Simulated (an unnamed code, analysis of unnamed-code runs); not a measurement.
### Optical cycle of V_S (site 2) in SrAl2S4 (Cccm), charge +1

The cell holds 55 atoms: 8 Sr, 16 Al and 31 S. Cell: a = 14.695 Å, b = 11.978 Å, c = 11.937 Å, α = 75.8°, β = 52.2°, γ = 52.0°. It derives from SrAl2S4 (space group Cccm). Nearest the centre at fractional (0.417, 0.417, 0.833): Al12 at 2.46 Å, Al14 at 2.47 Å, S48 at 3.06 Å, Sr8 at 3.27 Å, Sr6 at 3.29 Å, S52 at 3.37 Å, S49 at 3.39 Å, Al18 at 3.79 Å. The cell carries charge +1.

| Property | Result |
| --- | --- |
| method | plane-wave PAW DFT, PBEsol; Delta-SCF with one electron moved between two levels, relaxation of all atoms (and 4 further levels or steps) |
| program | unnamed code and analysis of the unnamed code runs 0.2.0 |
| settings of one run | cutoff 280 eV, 1×1×1 k-mesh, smearing width 0.01 eV, host energy dense -1155.85 eV/atom, host miss at planned k 0.0047293 eV/atom, planned k 1x1x1 Gamma-centred, transition between two localised levels, KS gap 2.4513 eV, participation (6.1707, 6.63613), cell from the host's, relaxed in a run of its own |
| cost | 19 runs, 3.1 min in all on 4 threads of Intel Xeon Platinum 8488C (Sapphire Rapids), shared host (the runs of this entry) |
| notes | The cell carries charge +1 in a uniform background. The run is spin-polarised, with a total moment of 1.00 μB a cell (absolute 1.12). One k-point samples the zone, so gaps and level spacings can miss the band edges. The program’s warnings: band table not solved further, cutoff below recommended and moment headroom below auto. One parabola misses the points of the lower curve by much, through anharmonicity or a point on another state, so phonon energy and S are rough. In this cell S is near 45.1, so a zero-phonon line would hold about e^(−S) = 2.5e-20 of the band: a broad band without a visible line. The transition’s oscillator strength, for one electron, is 0.24. Dipoles at one k-point of a small cell are rough, and the lifetime can be off by several times. Limits: sampling at the zone centre alone can move energies of charged and open-shell states by tenths of an eV or more in cells of this size; PBEsol makes the gap too small and tends to spread out bound carriers. |
| zero-phonon energy (PBEsol) | 1.58 eV |
| vertical absorption | 2.42 eV |
| vertical emission | 0.89 eV |
| Stokes shift | 1.53 eV |
| ΔQ | 4.85 amu½ Å |
| Huang–Rhys factor on the line (ground state) | 45.1 |
| phonon energy of the effective mode | 15 meV |
| radiative lifetime | 27 ns |

V_S (site 2) at charge +1 has its zero-phonon energy at 1.58 eV under PBEsol, absorbs at 2.42 eV and emits at 0.89 eV. From the lower to the upper state's minimum the largest moves are 0.35 to 0.49 Å, by 1 S and 2 Al atoms, 2.4 to 3.5 Å from the defect's centre.

[Hosts, paths, dates, database ids (printed as entryN), source tags and the programs' standing remarks are cut or masked in the printed files.]
